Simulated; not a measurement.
# ZrO2 (P2_1/c): V_O (site 2), q = +2, part 2 of 2

Wanted: the geometry of V_O (site 2) at charge +2 in ZrO2 (P2_1/c), and the states that it brings. We take a cell of 96 host atoms with 1 O taken out.

Plane-wave PAW DFT, r2SCAN and PBEsol; relaxation and single points of a defect supercell at fixed charge in a uniform background.

So far. Step 3 (Levels and charges at this geometry): Under r2SCAN at the first k-point of a 2×2×2 shifted mesh, the highest filled state is spread over 24 of 95 atoms, and the lowest empty one, 3.71 eV above it, is spread over 12 of 95 atoms.

## Step 4: Single point, PBEsol

PBEsol on the same structure is run to see how far the result rests on the functional, though not on the errors that semilocal functionals share; the sampling changes too, to one point at (¼, ¼, ¼), so differences hold both changes. This run also reports how far each state near the gap is spread.

The sampling is now one point at (¼, ¼, ¼).

qp2.pbesol/input.yaml

```yaml
crystal:
  checkpoint: "../qp2.relax.run"
  host: checkpoint
total_charge: 2
basis:
  ecutwfc: 420
  xc_grid: 2
hamiltonian:
  xc: pbesol
  pseudopotentials: { kind: paw, paw: { folder: soft_1 }, xc_functional: pbe }
kpoints:
  mp_grid: { grid: [1, 1, 1], shift: [0.25, 0.25, 0.25] }
scf:
  occupations: { method: fermi_dirac, width: 0.01 }
  max_iter: 100
output:
  forces: true
  eigenvalues: true
  charged_corrections:
    epsilon: [[5.41, 0.0, 0.17], [0.0, 5.46, 0.0], [0.17, 0.0, 5.06]]
    static_epsilon: [[24.57, 0.0, 1.56], [0.0, 22.75, 0.0], [1.56, 0.0, 17.9]]
    defect_position: [0.724802, 0.371314, 0.488953]
  eigenstates: { localisation: true }
  populations: true
  band_densities: [{ bands: [v1, v1] }, { bands: [c1, c1] }]
  write_density: true
  write_potential: true
  volumetric_format: npy
  elf: true
checkpoint:
  write: "../qp2.pbesol.run"
  compress: false
  write_wavefunctions: false
  write_every: 100000
```

Command:

```console
dft run input.yaml --threads 8 --pin off --max-ram 15073MiB --backend cpu --events-out ev --progress --plain --runs-dir out
```

Elapsed: 29 s, on 8 threads of Arm Neoverse V2, shared host; peak memory 2.8 GiB.

Under PBEsol at one point at (¼, ¼, ¼) the largest force component on this structure is 0.09 eV/Å.

Under PBEsol at one point at (¼, ¼, ¼), the highest filled state is spread over 25 of 95 atoms, and the lowest empty one, 3.27 eV above it, is spread over 13 of 95 atoms.

Smooth density of the highest filled band in the ac plane at fractional y = 0.371, through the centre, with atoms of O within 0.45 Å of it.

Ten steps, logarithmic in the rise over the least value, from '_' (0.00 Å⁻³) to '@' (0.11 Å⁻³), each cell a mean:
```
__________..::--::____..::::::..________..--::..__________
______________..________....______________....____________
____________________..::--::......____________________..__
--..________________..::::**%%**--..__________________..==
==..__________________..++@@@@##==..__________________--++
..________..--::..____::++##**==::____..----..________::::
__________::==--..____..::--::..______..==++--..__________
__________......________________________......____________
______________________..::----::..________________________
______________________..--**##**--..________________..::::
..______________________==%%@@**==..________________--++==
..________::::--..____..==****==::..______________..::--::
__________::::::..____..::::::..__________________________
________________________..________________________________
______________________..::::....____________________....__
--::__________________..::++##++::..________________....--
++::____________________==%%@@**--..____....__________--**
::..______::----..____..==****==::____..--==::..______::--
__________::----::______..::::..______..::--::..__________
____________....__________________________________________
..__________________..::::----::..____________________....
--..________________....::**##++--..__________________::++
==::__________________..++%%@@**--..________________..==++
::________::--::..____::==****==::____..::::..______..::--
```
Columns run along a (10.3 Å), rows up along c (10.7 Å). Atoms in or near the plane, at fractional coordinates: O at (0.23, 0.24), O at (0.22, 0.49), O at (0.47, 0.33), O at (0.47, 0.08), O at (0.22, 0.74), O at (0.23, 0.99), O at (0.47, 0.83), O at (0.47, 0.58), O at (0.72, 0.25), O at (0.97, 0.32), O at (0.73, 0.73), O at (0.72, 0.99), O at (0.97, 0.83).

From the caveats of place-levels on the r2SCAN run of this state at a 2×2×2 shifted mesh, each cut to its opening words:

- charge +2: it parts from the run at its places by a charge that spreads by about 2.1 Å along one vector (1.8 Å or more is wide), by its potential at epsilon [[5.41, 0, [...]
- charge +2: its alignment with the host at atomic sites is doubtful: the mean over the far sites moves by +0.0504 eV from their farther parts to their nearer, more than [...]

## Step 5: Summary of results

```
charge                                                                     : +2
total moment                                                               : none, the run has no spin polarisation
energy gained in the first finished relaxation of this state as set up     : 4.83 eV, from the randomly displaced start
largest displacement from the ideal sites (r2SCAN)                         : 0.35 Å
atoms nearest to the centre (r2SCAN)                                       : O 2.25, O 2.29, Zr 2.35, Zr 2.37, Zr 2.43, Zr 2.44 Å
highest filled state at the first k-point (r2SCAN, 2×2×2 shifted mesh)     : spread over 24 of 95 atoms
lowest empty state at the first k-point (r2SCAN, 2×2×2 shifted mesh)       : 3.71 eV above it, spread over 12 of 95 atoms
highest filled state at the first k-point (PBEsol, one point at (¼, ¼, ¼)) : spread over 25 of 95 atoms
lowest empty state at the first k-point (PBEsol, one point at (¼, ¼, ¼))   : 3.27 eV above it, spread over 13 of 95 atoms
```

**Reading.** At charge +2 the cell relaxes by 4.83 eV from its start (a figure that depends in part on that start) in its first finished relaxation; after the last one (r2SCAN) atoms stand up to 0.35 Å from the ideal sites; at the first k-point (r2SCAN, 2×2×2 shifted mesh) the highest filled state is spread over 24 of 95 atoms and the lowest empty one lies 3.71 eV above it. place-levels (r2SCAN) holds charge +2 at 0 μB, and puts (+2/+1) at 2.54 eV above the valence top, with a gap of 4.16 eV. The energy fell by 4.835 eV from the randomly displaced start; against the sites as typed, O66 ends farthest off, by 0.35 Å, once the mean shift is taken out. Against a neutral run at the same places, place-levels reads the difference in charge as wide (2.12 Å where it is widest against the cell, wide from 1.81 Å); the carrier so read can be that of either run. Keep in mind (r2SCAN results): r2SCAN makes the gap too small and tends to spread out bound carriers.

[Logs are printed without paths, hosts, clocks, repeated set-up lines and the standing remarks that a program may print on its own settings, such as how far it seeks lower states.]

[Hosts, paths, dates, database ids (printed as entryN), source tags and the programs' standing remarks are cut or masked in the printed files.]

[A defect's name tells the site on which it was built; relaxed atoms can leave that site.]

[For some hosts the program warned that the k-mesh of the response run may be too coarse for force constants and the static dielectric constant; such warnings are not shown here.]
